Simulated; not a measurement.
The system is SnSe (Fm-3m), space group Fm-3m.

It takes space group Fm-3m (No. 225, cubic). Conventional cell: a = 5.893 Å, b = 5.893 Å, c = 5.893 Å, α = 90.00°, β = 90.00°, γ = 90.00°. Nearest to Sn lie 6 Se at 2.95 Å. Nearest to Se lie 6 Sn at 2.95 Å. Farther neighbours and most contacts between anions are not listed.

```xyz
2
Lattice="0.0000 2.9463 2.9463 2.9463 0.0000 2.9463 2.9463 2.9463 0.0000" Properties=species:S:1:pos:R:3 pbc="T T T"
Sn    0.0000    0.0000    0.0000
Se    2.9463    2.9463    2.9463
```

Method: DFT LDA, scalar-relativistic, plane waves, PAW. Run with cutoff 420 eV, 8×8×8 k-mesh, fixed occupations. With the field response the log warns that the k mesh is coarse for the force constants too, so the frequencies may not be converged. In this run the field response is not settled by the k meshes in reach, so its dielectric tensor, Born charges and longitudinal modes are rough. Spin-orbit coupling is left out, which can matter for the heavy elements here.

Without the LO-TO term. Patterns of degenerate modes are one choice out of their space.

In doubt: the program warns that the response may not be converged on this k-mesh, which bears on the force constants and all frequencies.

Question: Predict the vibrational modes at Γ.

2 atoms give 6 modes, of which three are translations at zero and 3 are optical. In the optical mode the centre of mass rests, so Se takes the share M(Sn)/(M(Se) + M(Sn)) = 60 % of the kinetic energy. The highest mode in this list at Γ, 47.2 cm⁻¹, has its largest share on Se (60 % of the kinetic energy).

Without the LO-TO term. The modes at Γ (shares of kinetic energy by element, %):

```csv
mode,frequency (cm⁻¹),symmetry,Sn %,Se %
1,0.0,acoustic,60,40
2,0.0,acoustic,60,40
3,0.0,acoustic,60,40
4,47.2,T1u,40,60
5,47.2,T1u,40,60
6,47.2,T1u,40,60
```

Displacements in mode 4 (47.2 cm⁻¹), the largest set to 1:
```
Sn1  0.00  0.00 -0.67
Se2  0.00  0.00  1.00
```

Cost of the run (DFPT phonons, LDA, SnSe, 2 atoms, k-mesh 8×8×8, cutoff 420 eV): 53 s of wall time on 4 threads of Arm Neoverse V2, shared host.

[Logs are printed without paths, hosts, clocks, repeated set-up lines and the standing remarks that a program may print on its own settings, such as how far it seeks lower states.]

[Hosts, paths, dates, database ids (printed as entryN), source tags and the programs' standing remarks are cut or masked in the printed files.]
